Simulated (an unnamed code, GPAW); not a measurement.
# Cost against accuracy in the optics of VSeS (model structure), part 2 of 2

Settings are changed, step by step, from a base run on VSeS (model structure). The cell was made here by substitution or stacking, whether or not such a phase is known. The cell is first relaxed with the unnamed code.

GPAW 26.7.0; DFT, revPBE, plane-wave PAW (GPAW data sets), scalar-relativistic, RPA, optical limit.

So far. Step 3 (Ground state): There are states at the Fermi level within the smearing, so the occupations stay smeared and the carriers get a Drude term. Step 6 (Local-field cutoff, 100 eV): The most distinct maxima of the Im polarisability per area (base run) lie at 7.55, 12.34 and 17.07 eV, the highest at 17.1 eV. 

## Step 8: One more variant

In this try the input is made faulty on purpose, to show what that does.

df.py

```python
from gpaw.response.df import DielectricFunction

df = DielectricFunction('full.gpw', frequencies={'type': 'nonlinear', 'domega0': 0.03, 'omega2': 8},
                        ecut=50,
                        eta=0.05,
                        nbands=47,
                        rate=0.03,
                        txt='df.txt')
for direction in ['z']:
    df.get_dielectric_function(xc='RPA', direction=direction, filename=f'df_{direction}.csv')
```

Launch:

```
$ OMP_NUM_THREADS=1 python df.py
```

Numbers of over 12 decimals in the logs are rounded to 6 here.

What it wrote:

```text
Using integrator: PointIntegrator
NonLinearFrequencyDescriptor(from 0.000 to 88.070 eV, 529 points)
Nonperiodic BCs:  [False False  True]
Using integrator: PointIntegrator
NonLinearFrequencyDescriptor(from 0.000 to 88.070 eV, 529 points)
Nonperiodic BCs:  [False False  True]
Using integrator: PointIntegrator

Calculating chi0 body with:
    Ground state adapter containing:
    Number of spins: 2
    Number of kpoints: 900
    Number of irreducible kpoints: 91
    Number of completely occupied states: 10
    Number of partially occupied states: 15

    Linear response parametrization:
    q_c: [0.0, 0.0, 0.0]
    Number of frequency points: 529
    Planewave cutoff: 50.0
    Number of bands: 47
    Number of planewaves: 123
    Broadening (eta): 0.05

Integrating chi0 body.

Symmetries of q_c:
    Direct symmetries (Uq -> q): 6
    Indirect symmetries (TUq -> q): 6
In total 12 allowed symmetries.

91 groups of equivalent kpoints. 89.888889% reduction.

Integral kind: spectral function

Calculating chi0 optical extensions with:
    Ground state adapter containing:
    Number of spins: 2
    Number of kpoints: 900
    Number of irreducible kpoints: 91
    Number of completely occupied states: 10
    Number of partially occupied states: 15

    Linear response parametrization:
    Number of frequency points: 529
    Planewave cutoff: 50.0
    Number of bands: 47
    Number of planewaves: 123
    Broadening (eta): 0.05
Integrating chi0 head and wings.

Symmetries of q_c:
    Direct symmetries (Uq -> q): 6
    Indirect symmetries (TUq -> q): 6
In total 12 allowed symmetries.

91 groups of equivalent kpoints. 89.888889% reduction.

Integral kind: spectral function wings

Calculating drude chi0 with:
    Number of frequency points:529
    Plasma frequency decay rate: 0.03 eV

    Ground state adapter containing:
    Number of spins: 2
    Number of kpoints: 900
    Number of irreducible kpoints: 91
    Number of completely occupied states: 10
    Number of partially occupied states: 15

Symmetries of q_c:
    Direct symmetries (Uq -> q): 6
    Indirect symmetries (TUq -> q): 6
In total 12 allowed symmetries.

91 groups of equivalent kpoints. 89.888889% reduction.

Integral kind: intraband
Plasma frequency:
[[1.6 +0.j 0.  -0.j 0.  +0.j]
 [0.  -0.j 1.6 +0.j 0.  -0.j]
 [0.  +0.j 0.  -0.j 0.01-0.j]]
```

The run finished. A setting was moved off its sound value on purpose, so it serves as a test and not as the result.

The fault put into the input: no Coulomb truncation for a sheet.

The cure is to go back to the base run's input.

## Step 9: Broadening, 0.5 eV

The broadening is typed; it stands in for lifetimes and for the finite mesh, and it sets peak heights.

df.py

```python
from gpaw.response.df import DielectricFunction

df = DielectricFunction('full.gpw', frequencies={'type': 'nonlinear', 'domega0': 0.03, 'omega2': 8},
                        ecut=50,
                        eta=0.5,
                        nbands=47,
                        truncation='2D',
                        rate=0.03,
                        txt='df.txt')
for direction in ['x']:
    df.get_polarizability(xc='RPA', direction=direction, filename=f'df_{direction}.csv')
```

Launch:

```
$ OMP_NUM_THREADS=1 python df.py
```

What it wrote:

```text
Using integrator: PointIntegrator
NonLinearFrequencyDescriptor(from 0.000 to 88.070 eV, 529 points)
Nonperiodic BCs:  [False False  True]
Using integrator: PointIntegrator
NonLinearFrequencyDescriptor(from 0.000 to 88.070 eV, 529 points)
Nonperiodic BCs:  [False False  True]
Using integrator: PointIntegrator

Calculating chi0 body with:
    Ground state adapter containing:
    Number of spins: 2
    Number of kpoints: 900
    Number of irreducible kpoints: 91
    Number of completely occupied states: 10
    Number of partially occupied states: 15

[...]
Integral kind: spectral function wings

Calculating drude chi0 with:
    Number of frequency points:529
    Plasma frequency decay rate: 0.03 eV

    Ground state adapter containing:
    Number of spins: 2
    Number of kpoints: 900
    Number of irreducible kpoints: 91
    Number of completely occupied states: 10
    Number of partially occupied states: 15

Symmetries of q_c:
    Direct symmetries (Uq -> q): 6
    Indirect symmetries (TUq -> q): 6
In total 12 allowed symmetries.

91 groups of equivalent kpoints. 89.888889% reduction.

Integral kind: intraband
Plasma frequency:
[[1.6 +0.j 0.  -0.j 0.  +0.j]
 [0.  -0.j 1.6 +0.j 0.  -0.j]
 [0.  +0.j 0.  -0.j 0.01-0.j]]
```

This step gave:

* strongest absorbance peak: 10.38 eV
* peak absorbance: 9.823 %

The absorbance of the free sheet has structure finer than the step of the table below, so its rows give means over 0.5 eV, whole bins alone (the curve runs from 0.305 to 17.5 eV). Peaks (eV: height): base run 1.18: 11.4, 2.74: 7.41, 3.85: 12.8, 9.35: 11.1, 10.45: 12.4, 13.00: 7.52; broadening, 0.5 eV 4.20: 9.66, 10.38: 9.82.

The runs together. Table of absorbance of the free sheet by photon energy; means over each step:

```csv
photon energy (eV),base run (%),"broadening, 0.5 eV (%)"
1.0,9.30,4.89
1.5,6.29,5.83
2.0,5.28,5.75
2.5,6.56,6.27
3.0,7.07,7.09
3.5,9.15,8.40
4.0,11.9,9.53
4.5,10.6,9.55
5.0,10.4,8.98
5.5,7.32,7.64
6.0,4.82,6.29
6.5,4.49,5.55
7.0,3.90,5.36
7.5,5.37,5.86
8.0,6.13,6.63
8.5,7.83,7.64
9.0,9.48,8.71
9.5,10.7,9.39
10.0,10.1,9.65
10.5,11.4,9.74
11.0,9.62,9.01
11.5,7.39,7.94
12.0,6.82,7.22
12.5,6.17,6.88
13.0,7.37,6.87
13.5,6.52,6.59
14.0,6.19,6.24
14.5,5.79,5.86
15.0,5.02,5.47
15.5,5.09,5.21
16.0,4.53,5.00
16.5,4.82,4.93
17.0,4.73,4.90
```

## Step 10: Results

In words: The carriers' damping of 0.03 eV is typed, not computed; it shapes the response at the lowest energies. The magnetic state comes from one start and need not be the lowest. The curves end at 17 eV, about where the summed bands run out. GPAW gives the polarisability directly, with the Coulomb interaction cut off across the sheet. In this version of GPAW the matrix elements of the optical limit are incomplete, which can lower ε − 1 by up to a tenth where first-row anions or d states rule, and shift it by more in d metals. GPAW's carrier term has the form −ωp²/(ω + i·rate)², which damps like twice the rate and fails at low energy, so the curves leave the lowest energies out. In the base run the sum runs over mesh points 0.07 Å⁻¹ apart with no interpolation, so peaks are partly noise of the mesh, and the Drude plasma energy, a sum over the Fermi surface, isn't converged.

[Machine, clock and banner lines and Python warnings are left out of the logs.]

[Logs are printed without paths, hosts, clocks, repeated set-up lines and the standing remarks that a program may print on its own settings, such as how far it seeks lower states.]

[Hosts, paths, dates, database ids (printed as entryN), source tags and the programs' standing remarks are cut or masked in the printed files.]
